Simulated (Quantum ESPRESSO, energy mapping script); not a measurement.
# Spin model of NaFeO2 from collinear orders, part 2 of 2

How strongly do the moments of NaFeO2 couple under PBE+U (4.5 eV), QE, GBRV? The plan is to run several orders and fit a Heisenberg model.

PBE with U = 4.5 eV on Fe d, ortho-atomic projectors; plane waves, U on orthogonalised atomic orbitals unless named otherwise, collinear spin, no spin–orbit coupling.

So far. Step 3 (Compensated +− start in cell A (8 atoms)): The run ends antiferromagnetic, 90.98 meV a magnetic atom below the parallel order of its cell. Step 4 (Order 3: parallel, cell B of 8 atoms): The run ends ferromagnetic. For each magnetic atom its energy differs from the parallel run of the first cell by 0.01 meV, an error that one common reference would have brought in.

The database entry behind the starting cell differs from later determinations by our own check (an axis about 1.0 % short against later determinations), so it need not match the best structure at ambient conditions.

## 5. Order 4: compensated +−, cell B of 8 atoms

Level of this step: PBE with U = 4.5 eV on Fe d, ortho-atomic projectors, GBRV potentials (Quantum ESPRESSO).

This order reverses 4 of the 6 neighbours at 3.02 Å and 2 of the 6 neighbours at 5.59 Å, counted for an average magnetic atom.

File pw.in:

```
&control
  calculation = 'scf'
  prefix = 'pw'
  outdir = './tmp/'
  pseudo_dir = './pseudo/'
  verbosity = 'low'
/
&system
  ibrav = 0
  nat = 8
  ntyp = 4
  ecutwfc = 45
  ecutrho = 360
  nbnd = 50
  occupations = 'smearing'
  smearing = 'fd'
  degauss = 0.00367493
  nspin = 2
  starting_magnetization(1) = 0.2500
  starting_magnetization(2) = -0.2500
/
&electrons
  conv_thr = 2.0e-08
  electron_maxstep = 120
  mixing_beta = 0.3
  mixing_mode = 'plain'
/
ATOMIC_SPECIES
  Fe1 55.8450 Fe.upf
  Fe2 55.8450 Fe.upf
  Na 22.9898 Na.upf
  O 15.9990 O.upf
CELL_PARAMETERS angstrom
  -3.01873774 0.00000000 0.00000000
  0.00000000 5.22860715 0.00000000
  1.50936887 -0.87143452 -5.31135646
ATOMIC_POSITIONS crystal
  Fe1 0.25000000 0.75000000 0.50000000
  Fe2 0.75000000 0.25000000 0.50000000
  Na 0.00000000 0.00000000 0.00000000
  Na 0.50000000 0.50000000 0.00000000
  O 0.83300000 0.61100000 0.66600000
  O 0.33300000 0.11100000 0.66600000
  O 0.66700000 0.88900000 0.33400000
  O 0.16700000 0.38900000 0.33400000
K_POINTS automatic
  7 4 7 0 0 0
HUBBARD {ortho-atomic}
U Fe1-3d 4.5
U Fe2-3d 4.5
```

Command:

```console
$ OMP_NUM_THREADS=1 mpirun -n 4 pw.x -nk 4 -in pw.in > pw.out
```

What it wrote:

```text
[banner, memory and clock lines left out]
Program PWSCF v.7.5 starts
[...]
unit-cell volume          =     565.7355 (a.u.)^3
     number of atoms/cell      =            8
[...]
number of electrons       =        74.00
     number of Kohn-Sham states=           50
     kinetic-energy cutoff     =      45.0000  Ry
     charge density cutoff     =     360.0000  Ry
[...]
The total energy is F=E-TS. E is the sum of the following terms:
     one-electron contribution =    -525.53847488 Ry
     hartree contribution      =     296.90040260 Ry
     xc contribution           =    -117.14302294 Ry
     ewald contribution        =    -474.90424145 Ry
     Hubbard energy            =       0.21170823 Ry
     total magnetization       =    -0.00 Bohr mag/cell
     absolute magnetization    =     8.97 Bohr mag/cell
     convergence has been achieved in  12 iterations
[key lines of the parts left out:]
!    total energy              =    -820.47362843 Ry
the Fermi energy is    10.6571 ev
```

Wall time 1.8 min (4 MPI ranks of Arm Neoverse V1, shared host); peak memory 0.97 GiB; 7.3 min of CPU time.

The run ends antiferromagnetic, 91.72 meV a magnetic atom below the parallel order of its cell.

## 6. Parallel start in cell C (8 atoms)

The parallel order again, as the reference for this cell.

This run holds the same structure in another cell (b 5.229 → 3.019 Å, c 5.590 → 10.765 Å, α 99.0 → 81.9°, β 105.7 → 81.9°, γ 90.0 → 60.0°).

File pw.in:

```
&control
  calculation = 'scf'
  prefix = 'pw'
  outdir = './tmp/'
  pseudo_dir = './pseudo/'
  verbosity = 'low'
/
&system
  ibrav = 0
  nat = 8
  ntyp = 3
  ecutwfc = 45
  ecutrho = 360
  nbnd = 55
  occupations = 'smearing'
  smearing = 'fd'
  degauss = 0.00367493
  nspin = 2
  starting_magnetization(1) = 0.2500
/
&electrons
  conv_thr = 2.0e-08
  electron_maxstep = 120
  mixing_beta = 0.3
  mixing_mode = 'plain'
/
ATOMIC_SPECIES
  Fe 55.8450 Fe.upf
  Na 22.9898 Na.upf
  O 15.9990 O.upf
CELL_PARAMETERS angstrom
  1.50936887 -2.61430357 0.00000000
  3.01873774 0.00000000 0.00000000
  1.50936887 -0.87143452 10.62271293
ATOMIC_POSITIONS crystal
  Fe 0.75000000 0.75000000 0.75000000
  Fe 0.25000000 0.25000000 0.25000000
  Na 0.00000000 0.00000000 0.00000000
  Na 0.50000000 0.50000000 0.50000000
  O 0.61100000 0.61100000 0.16700000
  O 0.11100000 0.11100000 0.66700000
  O 0.88900000 0.88900000 0.33300000
  O 0.38900000 0.38900000 0.83300000
K_POINTS automatic
  8 8 8 0 0 0
HUBBARD {ortho-atomic}
U Fe-3d 4.5
```

What it wrote:

```text
[banner, memory and clock lines left out]
Program PWSCF v.7.5 starts
[...]
unit-cell volume          =     565.7355 (a.u.)^3
     number of atoms/cell      =            8
[...]
number of electrons       =        74.00
     number of Kohn-Sham states=           55
     kinetic-energy cutoff     =      45.0000  Ry
     charge density cutoff     =     360.0000  Ry
[...]
The total energy is F=E-TS. E is the sum of the following terms:
     one-electron contribution =    -525.35944074 Ry
     hartree contribution      =     296.79038956 Ry
     xc contribution           =    -117.18485287 Ry
     ewald contribution        =    -474.90424139 Ry
     Hubbard energy            =       0.19799328 Ry
     total magnetization       =    10.00 Bohr mag/cell
     absolute magnetization    =    10.00 Bohr mag/cell
     convergence has been achieved in  12 iterations
[key lines of the parts left out:]
!    total energy              =    -820.46015217 Ry
the Fermi energy is    10.5868 ev
```

The job ended after 2 min (4 MPI ranks; peak memory 0.88 GiB).

The run ends ferromagnetic. For each magnetic atom its energy differs from the parallel run of the first cell by -0.04 meV, an error that one common reference would have brought in.

## 7. Order 6: compensated +−, cell C of 8 atoms

This order reverses 0 of the 6 neighbours at 3.02 Å and 6 of the 6 neighbours at 5.59 Å, counted for an average magnetic atom.

pw.in: that of step 6 with these lines changed.

```diff
@@ -10,6 +10,6 @@
   nat = 8
-  ntyp = 3
+  ntyp = 4
   ecutwfc = 45
   ecutrho = 360
-  nbnd = 55
+  nbnd = 50
   occupations = 'smearing'
@@ -19,2 +19,3 @@
   starting_magnetization(1) = 0.2500
+  starting_magnetization(2) = -0.2500
 /
@@ -27,3 +28,4 @@
 ATOMIC_SPECIES
-  Fe 55.8450 Fe.upf
+  Fe1 55.8450 Fe.upf
+  Fe2 55.8450 Fe.upf
   Na 22.9898 Na.upf
@@ -35,4 +37,4 @@
 ATOMIC_POSITIONS crystal
-  Fe 0.75000000 0.75000000 0.75000000
-  Fe 0.25000000 0.25000000 0.25000000
+  Fe1 0.75000000 0.75000000 0.75000000
+  Fe2 0.25000000 0.25000000 0.25000000
   Na 0.00000000 0.00000000 0.00000000
@@ -46,2 +48,3 @@
 HUBBARD {ortho-atomic}
-U Fe-3d 4.5
+U Fe1-3d 4.5
+U Fe2-3d 4.5
```

What it wrote:

```text
[banner, memory and clock lines left out]
Program PWSCF v.7.5 starts
[...]
unit-cell volume          =     565.7355 (a.u.)^3
     number of atoms/cell      =            8
[...]
number of electrons       =        74.00
     number of Kohn-Sham states=           50
     kinetic-energy cutoff     =      45.0000  Ry
     charge density cutoff     =     360.0000  Ry
[...]
The total energy is F=E-TS. E is the sum of the following terms:
     one-electron contribution =    -525.35954633 Ry
     hartree contribution      =     296.78940591 Ry
     xc contribution           =    -117.18412138 Ry
     ewald contribution        =    -474.90424139 Ry
     Hubbard energy            =       0.19814094 Ry
     total magnetization       =    -0.00 Bohr mag/cell
     absolute magnetization    =     9.98 Bohr mag/cell
     convergence has been achieved in  11 iterations
[key lines of the parts left out:]
!    total energy              =    -820.46036226 Ry
the Fermi energy is    10.5917 ev
```

It took 2.1 min on 4 MPI ranks; peak memory 1 GiB; 8.4 min of CPU time.

The run ends antiferromagnetic, 1.43 meV a magnetic atom below the parallel order of its cell.

## 8. Mapping onto a Heisenberg model

Each energy difference is a sum of couplings weighted by the pairs that the order reverses. A few near shells are fitted to the differences by least squares. Energies are those extrapolated to zero occupation width, not the free energies F.

The orders that converged (zero: parallel moments in the same cell):

| order | atoms | energy (meV a magnetic atom) | moments (μB) | moments kept as typed | opposed neighbours at 3.02, 5.59 Å |
| --- | --- | --- | --- | --- | --- |
| parallel in cell A | 8 | 0.00 | 3.94 | yes | 0, 0 |
| compensated +− in cell A | 8 | -90.98 | 3.89 | yes | 4, 4 |
| parallel in cell B | 8 | 0.00 | 3.94 | yes | 0, 0 |
| compensated +− in cell B | 8 | -91.72 | 3.89 | yes | 4, 2 |
| parallel in cell C | 8 | 0.00 | 3.94 | yes | 0, 0 |
| compensated +− in cell C | 8 | -1.43 | 3.94 | yes | 0, 6 |

The Heisenberg fit (each pair counts twice, positive J is ferromagnetic):

| pair | distance (Å) | neighbours | J (meV) |
| --- | --- | --- | --- |
| Fe–Fe | 3.02 | 6 | -11.3 |
| Fe–Fe | 5.59 | 6 | -0.103 |

These orders cannot tell some unfitted shells from fitted ones: the value at 3.02 Å holds J(3.02) + J(5.23) + 2 J(7.99) and the value at 5.59 Å holds J(5.59) + 2 J(7.03); other unfitted shells add to the values wholly or in part. No temperature is drawn.

Adding the shell at 6.35 Å gives -11, -0.043 and -0.076 meV, an exact solve that tests nothing.

The script's first fit took in one more shell; these couplings were computed anew from the same energies.

Limits of this fit: it ranks the two lowest orders otherwise than their energies do.

## 9. Outcome

```json
{
 "lowest order tried": "compensated +− in cell B",
 "largest fitted value (a combination of shells), Fe–Fe at 3.02 Å": "-11.3 meV"
}
```

What this shows: Of the orders tried, NaFeO2 prefers the order “compensated +− in cell B” under PBE+U (4.5 eV), QE, GBRV, with 4 of 6 neighbours at 3.02 Å and 2 of 6 neighbours at 5.59 Å opposed. Orders that were not tried, spirals among them, may lie lower. The largest fitted value is -11 meV, at 3.02 Å. It is a combination of shells that these orders cannot split, so neither its size nor its sign can be laid on that pair alone. The orders also reverse pairs at 5.23 and 6.35 Å, which are not fitted, so the fitted values hold their part too. No fitted order reverses the pairs at 6.04 Å, so their coupling is unknown and is set to zero in the model. With 3 differences for 2 couplings the fit misses by 0.58 meV at most, a small part of the spread. Taking in the shell at 6.35 Å as well gives -11, -0.043 and -0.076 meV. The shorter fit, which has an equation to spare, is the one used. In the fitted orders moments change by up to 1.3 % against the parallel run of the same cell, so their size stays put. With a near shell that the orders cannot separate, no temperature is given.

[Logs and program files are shortened in this print: banners, set-up blocks, solver, clock and traceback lines can be left out without a mark of their own.]

[Logs are printed without paths, hosts, clocks, repeated set-up lines and the standing remarks that a program may print on its own settings, such as how far it seeks lower states.]

[Hosts, paths, dates, database ids (printed as entryN), source tags and the programs' standing remarks are cut or masked in the printed files.]

[Where a cell is said to come from a database of computed structures, the database is the Materials Project.]
